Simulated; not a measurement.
ZrSeS sheet (P3m1):

```xyz
3
Lattice="3.7415 0.0000 0.0000 -1.8707 3.2402 0.0000 0.0000 0.0000 29.8454" Properties=species:S:1:pos:R:3 pbc="T T T"
Zr    0.0000    0.0000    9.3315
Se    1.8707    1.0801   10.9703
S     0.0000    2.1601    7.9441
```

Question: How large are the leading components of χ(2) far below the gap, by density functional theory with PBE, without spin-orbit coupling?

Answer: By program:

```tsv
component	unnamed code, PBE, with local fields (nm·pm/V)
xxy	169.7
xxz	8.8
yyy	169.7
yyz	8.8
```

Sizes are given without sign. The space group P3m1 has no centre of inversion. A semilocal gap that is too small makes χ(2) too large.

Cells made by substitution are models, which may or may not match a known phase.

What the underlying runs cost (PBE, ZrSeS, 3 atoms, cutoff 420 eV), all on 4 threads of Intel Xeon Platinum 8259CL at 2.50GHz (Skylake/Cascade Lake), shared host:

| run | k-mesh | wall time |
| --- | --- | --- |
| cell relaxation | 9×9×1 | 15 s |
| SCF and bands | 8×8×1 | 7.7 s |
| dielectric response | 8×8×1 | 9.7 min |

[Logs are printed without paths, hosts, clocks, repeated set-up lines and the standing remarks that a program may print on its own settings, such as how far it seeks lower states.]
